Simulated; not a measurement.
### CaSi2 (R-3m): relaxation for a chemical potential

The structure is trigonal, space group R-3m (No. 166). Conventional cell: a = 3.850 Å, b = 3.850 Å, c = 29.844 Å, α = 90.00°, β = 90.00°, γ = 120.00°. Nearest to Ca lie 10 Si at 2.97 to 3.56 Å. Nearest to Si lie 3 Si at 2.36 Å and 6 Ca at 2.97 to 3.56 Å. Nearest to Si lie 3 Si at 2.42 Å and 4 Ca at 3.07 to 3.08 Å. Farther neighbours are not listed.

```xyz
6
Lattice="1.9248 1.1113 9.9481 -1.9248 1.1113 9.9481 0.0000 -2.2226 9.9481" Properties=species:S:1:pos:R:3 pbc="T T T"
Ca    0.0000    0.0000   27.4652
Ca    0.0000    0.0000    2.3792
Si    0.0000    0.0000   19.4930
Si    0.0000    0.0000   10.3514
Si    0.0000    0.0000    5.4572
Si    0.0000    0.0000   24.3872
```

- method: plane-wave PAW DFT, PBEsol; relaxation of a reference phase for chemical potentials; PAW set soft_1
- program: unnamed code
- settings: cutoff 420 eV, 12×12×12 k-mesh, smearing width 0.05 eV, PAW set soft 1
- cost: 1 run, 44 s in all on 4 threads of Arm Neoverse V1, shared host (the runs of this entry)
- formation energy from Ca (fcc) and Si (diamond): -0.426 eV/atom
- volume per atom, start and end: 21.86 and 21.28 Å³
- cell vectors at the end, lengths: 10.193, 10.193, 10.193 Å

The cell shrank by 2.7 % in volume. First to last step the energy falls by 0.021 eV, across changes of basis; the largest move, 0.016 Å, is that of Si5 and 1 other atom alike.

[Logs are printed without paths, hosts, clocks, repeated set-up lines and the standing remarks that a program may print on its own settings, such as how far it seeks lower states.]

[Hosts, paths, dates, database ids (printed as entryN), source tags and the programs' standing remarks are cut or masked in the printed files.]
